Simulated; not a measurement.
# BaTe (Pm-3m): phonon inputs changed, part 2 of 2

Aim: a phonon run on BaTe (Pm-3m) at the usual settings, then tests of other inputs against it.

DFT LDA, scalar-relativistic, plane waves, PAW; PAW set soft_1.

So far, highest frequency on the path or at a solved wavevector (cm⁻¹): step 3 (response at finite wavevector) 131.

In doubt: the program warns that the response may not be converged on this k-mesh (step 5), which bears on the force constants and all frequencies.

## Step 4: Test: one atom moved

The change under test: one atom moved. Away from rest the second derivatives are not those of a minimum. Against the base run the input also has no typed dielectric and Born tensors, no q mesh and a cap on SCF iterations.

Input file input.yaml:

```yaml
crystal:
  lattice:
    - [4.1149699156, 0.0, 0.0]
    - [0.0, 4.1149699156, 0.0]
    - [0.0, 0.0, 4.1149699156]
  atoms:
    - { symbol: Ba, position: [0.0194412114, 0.0, 0.0] }
    - { symbol: Te, position: [0.5, 0.5, 0.5] }
kpoints:
  mp_grid: { grid: [16, 16, 16] }
hamiltonian:
  xc: lda
  pseudopotentials: { kind: paw, paw: { folder: soft_1 }, xc_functional: pbe }
scf:
  occupations: { method: fixed }
  max_iter: 80
output:
  eigenvalues: true
phonons:
  method: dfpt
```

Command:

```sh
$ dft run input.yaml --threads 4 --pin off --max-ram 10240MiB --backend cpu --events-out ev --progress --plain --runs-dir out
```

Numbers of over 12 decimals in the logs are rounded to 6 here.

The log of the run:

```text
zone centre: on kpoints.mp_grid the ground state, and the responses unless they are solved on pairs of k-points, stand on 729 of the mesh's 4096 k-points, reduced under 4 symmetry operations, with k and −k counted as one. Each operation leaves every solved displacement unchanged or reverses it
[...]
Crystal: 2 atoms, lattice volume = 69.679 Å³
Basis set: ecut = 420 eV, 1357 PW (Γ), exchange–correlation on 60×60×60 points (8 copies of the dense FFT grid, shifted against one another)
Bands: 17, of which v1, the nominal top of the filled ones, is band 13 counted from 1 (12 counted from 0)
Symmetry: 8 space group operations
k-points: 729 of 4096 (irreducible under 4 space group operations, time reversal used)
[...]
SCF iter   1: F=—  HF=-12611.002241 eV  |F-HF|=—  |Δ(HF+E_count)|=         —  Δρ=3.26e-2  dr2=1.78e0  ethr=3.10e-3  ⟨swp⟩=5.2  Hψ=58478  notcnv=0  defer=896
[...]
SCF iter   9: F=-12610.382547 eV  HF=-12610.382547 eV  |F-HF|=1.46e-11  |Δ(HF+E_count)|=  5.66e-10  Δρ=1.64e-7  dr2=3.70e-11  ethr=1.00e-12  ⟨swp⟩=13.6  Hψ=112672  notcnv=0
SCF 1 converged in 9 iterations: F = -12610.382547 eV  dr2 = 3.70e-11
[...]
SCF converged after 9 iterations
Free energy (F): -12610.382547 eV
[...]
Internal energy: -12610.382547 eV  (E = F + TS)
E sigma→0 (E₀):  -12610.382547 eV
Fermi energy:    9.398368 eV
[...]
--- Band table (eV; the first three rows and the last of 729) ---
  k-point 0: bands = [... 9 lower, -1.3246, 9.0232, 9.0745, 9.0745, 9.9380, 10.0059, 12.2418, 14.2896]
  k-point 1: bands = [... 9 lower, -1.2762, 8.7545, 9.0146, 9.0498, 10.0058, 10.1808, 12.4354, 14.2765]
  k-point 2: bands = [... 9 lower, -1.1457, 8.1710, 8.9552, 8.9798, 10.0682, 10.5923, 12.9204, 14.2790]
  k-point 728: bands = [... 9 lower, -0.2068, 6.1463, 6.1463, 6.1464, 14.4325, 14.4325, 14.4551, 16.4401]
[...]
ASR residual: 7.797e-5 → 0.000e0 eV/Å²; symmetrization residual: 6.237e-5 eV/Å²
  ASR residual per site (eV/Å²): 1.23e-5 7.80e-5
  Γ frequencies (cm⁻¹): 0.00 0.00 0.00 77.61 77.61 78.24
  non-analytic LO–TO correction: not included (Born effective charges unavailable; polar crystals: no LO–TO splitting at Γ)
```

It took 88 s on 4 threads of Arm Neoverse V2, shared host; peak memory 2.7 GiB.

The run finished. A setting was moved off its sound value on purpose, so it serves as a test and not as the result.

The fault put into the input: an atom off its rest position.

## Step 5: Test: coarser exchange-correlation grid

The change under test: coarser exchange-correlation grid. A coarse grid for exchange and correlation breaks translation symmetry slightly, which shows in the acoustic modes. Against the base run the input also has a 2×2×2 q mesh and its own field response in place of the typed tensors.

input.yaml, the sections that differ from step 4:

```yaml
crystal:
  lattice:
    - [4.1149699156, 0.0, 0.0]
    - [0.0, 4.1149699156, 0.0]
    - [0.0, 0.0, 4.1149699156]
  atoms:
    - { symbol: Ba, position: [0.0, 0.0, 0.0] }
    - { symbol: Te, position: [0.5, 0.5, 0.5] }
scf:
  occupations: { method: fixed }
phonons:
  method: dfpt
  dielectric: true
  rigid_motions: translations
  qmesh: [2, 2, 2]
  temperatures: { t_max: 1000, t_step: 50 }
  qpath:
    path:
      - [[0.0, 0.0, 0.0], [0.0, 0.5, 0.0], [0.5, 0.5, 0.0], [0.0, 0.0, 0.0], [0.5, 0.5, 0.5], [0.0, 0.5, 0.0]]
      - [[0.5, 0.5, 0.5], [0.5, 0.5, 0.0]]
    npoints: 10
basis:
  xc_grid: 1
# kpoints, hamiltonian, output: as in step 4
```

The log of the run:

```text
[...]
Crystal: 2 atoms, lattice volume = 69.679 Å³
Basis set: ecut = 420 eV, 1357 PW (Γ)
Bands: 17, of which v1, the nominal top of the filled ones, is band 13 counted from 1 (12 counted from 0)
Symmetry: 48 space group operations
k-points: 405 of 4096 (irreducible under 8 space group operations, time reversal used)
[...]
SCF iter   1: F=—  HF=-12611.003528 eV  |F-HF|=—  |Δ(HF+E_count)|=         —  Δρ=3.26e-2  dr2=1.77e0  ethr=3.10e-3  ⟨swp⟩=5.1  Hψ=32430  notcnv=0  defer=500
[...]
SCF iter   9: F=-12610.387136 eV  HF=-12610.387136 eV  |F-HF|=2.18e-11  |Δ(HF+E_count)|=  4.55e-11  Δρ=1.35e-7  dr2=1.48e-11  ethr=1.00e-12  ⟨swp⟩=12.9  Hψ=59424  notcnv=0
SCF 1 converged in 9 iterations: F = -12610.387136 eV  dr2 = 1.48e-11
[...]
Bands: 14, of which v1, the nominal top of the filled ones, is band 13 counted from 1 (12 counted from 0)
k-points: 165 of 5832
[...]
Eigensolver: Dense (165 Hₖ)
SCF iter   1: F=—  HF=-12610.381689 eV  |F-HF|=—  |Δ(HF+E_count)|=         —  Δρ=1.01e-4  dr2=1.32e-6  ethr=1.00e-1
[...]
SCF iter   3: F=-12610.381690 eV  HF=-12610.381690 eV  |F-HF|=2.77e-9  |Δ(HF+E_count)|=   2.96e-7  Δρ=6.33e-6  dr2=1.56e-8  ethr=1.36e-9
SCF 1 converged in 3 iterations: F = -12610.381690 eV  dr2 = 1.56e-8
[...]
SCF converged after 9 iterations
Free energy (F): -12610.387136 eV
[...]
Internal energy: -12610.387136 eV  (E = F + TS)
E sigma→0 (E₀):  -12610.387136 eV
Fermi energy:    9.405405 eV
[...]
--- Band table (eV; the first three rows and the last of 405) ---
  k-point 0: bands = [... 9 lower, -1.3256, 9.0781, 9.0781, 9.0781, 9.9401, 9.9401, 12.2449, 14.2942]
  k-point 1: bands = [... 9 lower, -1.2774, 8.7639, 9.0536, 9.0536, 9.9639, 10.1692, 12.4391, 14.2928]
  k-point 2: bands = [... 9 lower, -1.1470, 8.1756, 8.9841, 8.9841, 10.0341, 10.5887, 12.9255, 14.3031]
  k-point 404: bands = [... 9 lower, -0.2012, 6.1438, 6.1438, 6.1438, 14.4510, 14.4510, 14.4510, 16.4402]
[...]
ASR residual: 1.851e-4 → 0.000e0 eV/Å²; symmetrization residual: 6.463e-5 eV/Å²
  ASR residual per site (eV/Å²): 5.28e-5 1.85e-4
  Γ frequencies (cm⁻¹): 0.00 0.00 0.00 76.48 76.48 76.48
  ε∞ (high-frequency dielectric tensor):
        9.311830     0.000000     0.000000
        0.000000     9.311830     0.000000
        0.000000     0.000000     9.311830
  ε⁰ (static dielectric tensor: ions relaxed, cell fixed):
       27.358902     0.000000     0.000000
        0.000000    27.358902     0.000000
        0.000000     0.000000    27.358902
  ε⁰ − ε∞ (ionic part):
       18.047072     0.000000     0.000000
        0.000000    18.047072     0.000000
        0.000000     0.000000    18.047072
[...]
Born effective charges Z* (e; rows j = field, columns β = displacement):
    site 0:
         3.14422    0.00000    0.00000
        -0.00000    3.14422    0.00000
         0.00000    0.00000    3.14422
    site 1:
        -3.14422   -0.00000    0.00000
         0.00000   -3.14422    0.00000
         0.00000    0.00000   -3.14422
  Z* charge neutrality: 1.497e-3 e pre-enforcement
  solved inside a basis spanned on kpoints, on 18×18×18 k-points, which do not settle them: ε∞ is read to err by 1.0e-1, Z* by 4.8e-2 e (field_mesh: kpoints solves on kpoints); Z* is corrected for what the basis lacks
  optical modes at Γ without the LO–TO term, one row a degenerate level:
      ω (cm⁻¹)  modes    IR ((D/Å)²/amu)
         76.48      3            10.3450
  optical modes at Γ + LO–TO along q̂ = [1.0000, 0.0000, 0.0000]:
      ω (cm⁻¹)  modes    IR ((D/Å)²/amu)
         76.48      2             6.8966
        131.09      1             3.4483
  optical modes at Γ + LO–TO along q̂ = [0.0000, 1.0000, 0.0000]:
      ω (cm⁻¹)  modes    IR ((D/Å)²/amu)
         76.48      2             6.8966
        131.09      1             3.4483
  optical modes at Γ + LO–TO along q̂ = [0.0000, 0.0000, 1.0000]:
      ω (cm⁻¹)  modes    IR ((D/Å)²/amu)
         76.48      2             6.8966
        131.09      1             3.4483
--- Phonons (arbitrary-q DFPT): 4 irreducible q on the 2×2×2 mesh ---
[...]
interpolated dispersion: 63 rows × 6 modes
[...]
```

Wall time 3 min (4 threads); peak memory 2.3 GiB.

Numbers from this step:

```
sum-rule residual before enforcement                    : 1.85e-4 eV/Å²
miss of the charge sum rule                             : 0.001497 e
estimated error of the dielectric tensor                : 0.1009
estimated error of the Born charges                     : 0.04838 e
highest frequency on the path or at a solved wavevector : 131.1 cm⁻¹
mean frequency                                          : 73.6 cm⁻¹
Debye temperature (second moment)                       : 144 K
logarithmic mean frequency                              : 69 cm⁻¹
mean high-frequency dielectric constant                 : 9.312
largest Born charge (third of the trace)                : 3.144 e
mean static dielectric constant                         : 27.36
top of the zone-centre spectrum with the field          : 131.1 cm⁻¹
zero-point energy per atom                              : 13.68 meV
heat capacity at 300 K                                  : 24.66 J/(mol atoms K)
vibrational entropy at 300 K                            : 52.67 J/(mol atoms K)
```

Frequencies (cm⁻¹) solved at each irreducible wavevector; negative means imaginary. Frequencies by wavevector, by row:

```
q in reciprocal lattice units  star  mode 1  mode 2  mode 3  mode 4  mode 5  mode 6
                        0 0 0     1       0       0       0    76.5    76.5    76.5
                     0 0 -0.5     3    40.2    40.2    66.2    66.2   108.7   116.2
                  0 -0.5 -0.5     3    26.4    40.7    67.1    67.1   104.6   104.6
               -0.5 -0.5 -0.5     1    82.8    82.8    82.8      94      94      94
```

Without the LO-TO term. Patterns of degenerate modes are one choice out of their space. The modes at Γ (shares of kinetic energy by element, %):

```
mode  frequency (cm⁻¹)  symmetry  Ba %  Te %
   1               0.0  acoustic    52    48
   2               0.0  acoustic    52    48
   3               0.0  acoustic    52    48
   4              76.5       T1u    48    52
   5              76.5       T1u    48    52
   6              76.5       T1u    48    52
```

With coarser exchange-correlation grid the modes at Γ move by less than 0.1 cm⁻¹.

The log warns of the k mesh: “the force constants stand on the 16×16×16 k-mesh, whose period is 13.03 times the interband length at k = (0.0000, 0.0000, 0.0000), direct gap 0.862 eV, under 14: take them and everything formed from them as unconverged”.

## Step 6: Test: listed wavevectors

The change under test: listed wavevectors. Wavevectors can be solved one by one, with no interpolation. Against the base run the input also has no typed dielectric and Born tensors.

input.yaml, the sections that differ from step 5:

```yaml
phonons:
  method: dfpt
  qpoints: [[0.5, 0, 0], [0.5, 0.5, 0], [0.25, 0, 0]]
# crystal, kpoints, hamiltonian, scf, output: as in step 5
# basis: removed
```

The log of the run:

```text
[...]
Crystal: 2 atoms, lattice volume = 69.679 Å³
Basis set: ecut = 420 eV, 1357 PW (Γ), exchange–correlation on 60×60×60 points (8 copies of the dense FFT grid, shifted against one another)
Bands: 17, of which v1, the nominal top of the filled ones, is band 13 counted from 1 (12 counted from 0)
Symmetry: 48 space group operations
k-points: 165 of 4096
[...]
SCF iter   1: F=—  HF=-12611.003506 eV  |F-HF|=—  |Δ(HF+E_count)|=         —  Δρ=3.26e-2  dr2=1.77e0  ethr=3.10e-3  ⟨swp⟩=5.1  Hψ=13204  notcnv=0  defer=213
[...]
SCF iter  10: F=-12610.387136 eV  HF=-12610.387136 eV  |F-HF|=3.64e-12  |Δ(HF+E_count)|=  5.46e-12  Δρ=8.85e-9  dr2=5.61e-14  ethr=1.00e-12  ⟨swp⟩=6.0  Hψ=11747  notcnv=0
SCF 1 converged in 10 iterations: F = -12610.387136 eV  dr2 = 5.61e-14
[...]
SCF converged after 10 iterations
Free energy (F): -12610.387136 eV
[...]
Internal energy: -12610.387136 eV  (E = F + TS)
E sigma→0 (E₀):  -12610.387136 eV
Fermi energy:    9.405407 eV
[...]
--- Band table (eV; the first three rows and the last of 165) ---
  k-point 0: bands = [... 9 lower, -1.3256, 9.0781, 9.0781, 9.0781, 9.9401, 9.9401, 12.2449, 14.2942]
  k-point 1: bands = [... 9 lower, -1.2774, 8.7639, 9.0536, 9.0536, 9.9639, 10.1692, 12.4391, 14.2928]
  k-point 2: bands = [... 9 lower, -1.1470, 8.1756, 8.9841, 8.9841, 10.0341, 10.5887, 12.9255, 14.3031]
  k-point 164: bands = [... 9 lower, -0.2012, 6.1439, 6.1439, 6.1439, 14.4510, 14.4510, 14.4510, 16.4402]
[...]
ASR residual: 7.342e-5 → 0.000e0 eV/Å²; symmetrization residual: 7.131e-5 eV/Å²
  ASR residual per site (eV/Å²): 7.34e-5 5.67e-5
  Γ frequencies (cm⁻¹): 0.00 0.00 0.00 76.48 76.48 76.48
[...]
--- Phonons (arbitrary-q DFPT): 3 explicit q-points ---
  q = [0.5, 0, 0] (4 solved perturbations in 2268 linear systems a pass and spin channel, the states on 729 of 4096 k-point pairs; hermiticity 1.20e-13, symmetrization 7.10e-14): 40.23 40.23 66.22 66.22 108.73 116.22
[...]
```

It took 3.6 min on 4 threads; peak memory 3.6 GiB.

Numbers from this step:

- sum-rule residual before enforcement: 7.34e-5 eV/Å²

Frequencies (cm⁻¹) solved at each listed wavevector; negative means imaginary. Points related by symmetry give equal rows. Frequencies by wavevector, by row:

```
q in reciprocal lattice units  mode 1  mode 2  mode 3  mode 4  mode 5  mode 6
                      0.5 0 0    40.2    40.2    66.2    66.2   108.7   116.2
                    0.5 0.5 0    26.4    40.7    67.1    67.1   104.6   104.6
                     0.25 0 0    26.4    26.4    69.5    72.4    72.4   130.2
```

Without the LO-TO term. Patterns of degenerate modes are one choice out of their space. The modes at Γ (shares of kinetic energy by element, %):

```
mode  frequency (cm⁻¹)  symmetry  Ba %  Te %
   1               0.0  acoustic    52    48
   2               0.0  acoustic    52    48
   3               0.0  acoustic    52    48
   4              76.5       T1u    48    52
   5              76.5       T1u    48    52
   6              76.5       T1u    48    52
```

Solved one by one, the lowest modes are 40.2 cm⁻¹ at q = (0.5, 0, 0), 26.4 cm⁻¹ at q = (0.5, 0.5, 0) and 26.4 cm⁻¹ at q = (0.25, 0, 0).

## Step 7: Test: spin polarisation on

The change under test: spin polarisation on. A non-magnetic cell should fall back to the same result. Against the base run the input also has no typed dielectric and Born tensors, no q mesh and Gaussian smearing of 0.05 eV.

input.yaml, the sections that differ from step 6:

```yaml
crystal:
  lattice:
    - [4.1149699156, 0.0, 0.0]
    - [0.0, 4.1149699156, 0.0]
    - [0.0, 0.0, 4.1149699156]
  atoms:
    - { symbol: Ba, position: [0.0, 0.0, 0.0], spin: 1.0 }
    - { symbol: Te, position: [0.5, 0.5, 0.5] }
scf:
  occupations: { method: gaussian, width: 0.05 }
output:
  eigenvalues: true
  populations: true
magnetization:
  spin_polarized: true
phonons:
  method: dfpt
# kpoints, hamiltonian: as in step 6
```

The log of the run:

```text
[...]
Crystal: 2 atoms, lattice volume = 69.679 Å³
Basis set: ecut = 420 eV, 1357 PW (Γ), exchange–correlation on 60×60×60 points (8 copies of the dense FFT grid, shifted against one another)
Bands: 18, of which v1, the nominal top of the filled ones, is band 13 counted from 1 (12 counted from 0)
Symmetry: 48 space group operations
[...]
k-points: 165 of 4096
[...]
Starting moments: Σ|m| = 1 μB on 1 of 2 sites
[...]
SCF 1 converged in 12 iterations: F = -12610.387136 eV  dr2 = 4.90e-10
[...]
Bands: 17, of which v1, the nominal top of the filled ones, is band 13 counted from 1 (12 counted from 0)
k-points: 405 of 4096 (irreducible under 8 space group operations, time reversal used)
[...]
Stability of the state it starts from, as read at its close in the collinear treatment: not read negative (Ritz values of 1 − χ₀K, real part plus size of imaginary part, from 0.89 to 0.97, by its mixing steps under the symmetry group of the SCF that read it); its run was given moments
iter 1 solved again at ethr=1.37e-6 eV; its pass at ethr=3.10e-3 eV (dr2=3.56e-4 eV) is discarded
SCF iter   1: F=—  HF=-12610.387136 eV  |F-HF|=—  |Δ(HF+E_count)|=         —  Δρ=9.27e-7 (↑9.27e-7 ↓9.27e-7)  dr2=2.04e-9  dr2_m=0.00e0  M=0.000 μB ∫|m|=0.000 μB  β_m=0.30  ethr=1.37e-6  ⟨swp⟩=3.3  Hψ=67214  notcnv=0
eigensolver tolerance schedule: the retry pair's looser diagonalisation over-reported the residual by 174195.44 of it (diagonalisation noise at an unbounded share of the residual, at the tolerance the schedule requests for it); recorded, not acted on — ethr = c·dr2/N_el stays at c = 1.0e-1
[...]
spin=Collinear: Resta preconditioning applied to the charge; magnetization (m = ρ↑ − ρ↓) channel mixes plain (no charge-response kernel on spin).
SCF iter   2: F=—  HF=-12610.387136 eV  |F-HF|=—  |Δ(HF+E_count)|=   7.89e-7  Δρ=3.38e-7 (↑3.38e-7 ↓3.38e-7)  dr2=5.34e-10  dr2_m=0.00e0  M=0.000 μB ∫|m|=0.000 μB  β_m=0.28  ethr=7.85e-12  ⟨swp⟩=3.9  Hψ=18759  notcnv=0
[...]
SCF iter   6: F=-12610.387136 eV  HF=-12610.387136 eV  |F-HF|=1.82e-12  |Δ(HF+E_count)|=  5.46e-12  Δρ=4.56e-8 (↑4.56e-8 ↓4.56e-8)  dr2=4.95e-12  dr2_m=0.00e0  M=0.000 μB ∫|m|=0.000 μB  ethr=1.00e-12  ⟨swp⟩=5.0  Hψ=24977  notcnv=0
SCF 2 converged in 6 iterations: F = -12610.387136 eV  dr2 = 4.95e-12
[...]
SCF converged after 6 iterations
Magnetization: 0.0000 μB (13.0000 up, 13.0000 down)
Absolute magnetization: 0.0000 μB (∫|ρ↑−ρ↓|)
[...]
Per-site moments (μB) at R_I (Å): [(0.0, 1.470013), (0.0, 1.470013)]
Free energy (F): -12610.387136 eV
[...]
Internal energy: -12610.387136 eV  (E = F + TS)
E sigma→0 (E₀):  -12610.387136 eV
Fermi energy:    9.673649 eV
[...]
--- Band table (eV; the first three rows and the last of 810) ---
  k-point 0 ↑: bands = [... 9 lower, -1.3256, 9.0781, 9.0781, 9.0781, 9.9401, 9.9401, 12.2449, 14.2942]
  k-point 1 ↑: bands = [... 9 lower, -1.2774, 8.7639, 9.0536, 9.0536, 9.9639, 10.1692, 12.4391, 14.2928]
  k-point 2 ↑: bands = [... 9 lower, -1.1470, 8.1756, 8.9841, 8.9841, 10.0341, 10.5887, 12.9255, 14.3031]
  k-point 404 ↓: bands = [... 9 lower, -0.2012, 6.1438, 6.1438, 6.1438, 14.4510, 14.4510, 14.4510, 16.4402]
[...]
ASR residual: 1.195e-4 → 0.000e0 eV/Å²; symmetrization residual: 2.744e-5 eV/Å²
  ASR residual per site (eV/Å²): 7.88e-5 1.19e-4
  Γ frequencies (cm⁻¹): 0.00 0.00 0.00 76.48 76.48 76.48
[...]
--- Löwdin populations: 2 sites ---
  site symbol       q [e]    m [muB]
     0     Ba      8.4349     0.0000
     1     Te     17.2009     0.0000
  spilling = 0.014010 (of n_electrons = 26.000000)
```

The job ended after 57 s (4 threads; peak memory 2.4 GiB; 3.6 min of CPU time).

Numbers from this step:

- gap by spin: 0.5347, 0.5347 eV
- sum-rule residual before enforcement: 1.19e-4 eV/Å²

Without the LO-TO term. Patterns of degenerate modes are one choice out of their space. Modes at Γ, with each element's share of the kinetic energy:

```
mode  frequency (cm⁻¹)  symmetry  Ba %  Te %
   1               0.0  acoustic    52    48
   2               0.0  acoustic    52    48
   3               0.0  acoustic    52    48
   4              76.5       T1u    48    52
   5              76.5       T1u    48    52
   6              76.5       T1u    48    52
```

With spin polarisation on the modes at Γ move by less than 0.1 cm⁻¹.

## Step 8: Summary of results

- highest optical mode at the zone centre (no LO-TO term), base: 76.5 cm⁻¹
- lowest optical zone-centre mode, base: 76.5 cm⁻¹
- highest optical mode at the zone centre (no LO-TO term), coarser exchange-correlation grid: 76.5 cm⁻¹
- lowest optical zone-centre mode, coarser exchange-correlation grid: 76.5 cm⁻¹
- highest optical mode at the zone centre (no LO-TO term), listed wavevectors: 76.5 cm⁻¹
- lowest optical zone-centre mode, listed wavevectors: 76.5 cm⁻¹
- highest optical mode at the zone centre (no LO-TO term), spin polarisation on: 76.5 cm⁻¹
- lowest optical zone-centre mode, spin polarisation on: 76.5 cm⁻¹

In words: Of the tests that ran, the largest move (1.8 cm⁻¹) comes with one atom moved. With one atom moved the modes at Γ move by up to 1.8 cm⁻¹, and the result is not to be trusted. With coarser exchange-correlation grid the modes at Γ move by less than 0.1 cm⁻¹. Solved one by one, the lowest modes are 40.2 cm⁻¹ at q = (0.5, 0, 0), 26.4 cm⁻¹ at q = (0.5, 0.5, 0) and 26.4 cm⁻¹ at q = (0.25, 0, 0). With spin polarisation on the modes at Γ move by less than 0.1 cm⁻¹. With the field response the log warns that the k mesh is coarse for the force constants too, so the frequencies may not be converged. In at least one run the field response is not settled by the k meshes in reach, so its dielectric tensor, Born charges and longitudinal modes are rough. Spin-orbit coupling is left out, which can matter for the heavy elements here. The PAW files were made for PBE and serve the other functionals too. These are harmonic frequencies at zero temperature: anharmonic shifts, linewidths and thermal expansion are left out.

[Logs are printed without paths, hosts, clocks, repeated set-up lines and the standing remarks that a program may print on its own settings, such as how far it seeks lower states.]

[Hosts, paths, dates, database ids (printed as entryN), source tags and the programs' standing remarks are cut or masked in the printed files.]
